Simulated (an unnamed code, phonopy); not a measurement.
Entries from a set of simulations; values are calculated unless marked as measured.

```xyz
2
Lattice="0.000 2.225 2.225 2.225 0.000 2.225 2.225 2.225 0.000" Properties=species:S:1:pos:R:3 pbc="T T T" subject="Grüneisen parameters and expansion of NbC (Niobocarbide, Fm-3m)" method="DFT PBEsol, scalar-relativistic, plane waves, PAW; PAW set soft_1" program="unnamed code and phonopy 4.10.0" settings_of_one_run="cutoff 420 eV, 16×16×16 k-mesh, Methfessel-Paxton occupations, smearing width 0.2 eV, search for lower states off, 4×4×4 q-mesh, PAW set soft 1" cost="14 runs, 23 min in all on 8 threads of Arm Neoverse N1, shared host (the runs of this entry)" notes="The fit leaves out the electrons’ free energy, which adds to C_P and to the expansion of a metal at high temperature." volume_expansion_coefficient_at_300_k="17.91 1e-6/K" isothermal_bulk_modulus_at_300_k="306.6 GPa" c_p_at_300_k="18.68 J/mol-atom/K" grueneisen_parameter_at_300_k="1.988" mean_mode_grueneisen_parameter_at_300_k="1.94"
Nb    0.000    0.000    0.000
C     2.225    2.225    2.225
```

[Logs are printed without paths, hosts, clocks, repeated set-up lines and the standing remarks that a program may print on its own settings, such as how far it seeks lower states.]

[Hosts, paths, dates, database ids (printed as entryN), source tags and the programs' standing remarks are cut or masked in the printed files.]

[A step with changed settings may run another functional than the one named; its input shows which.]
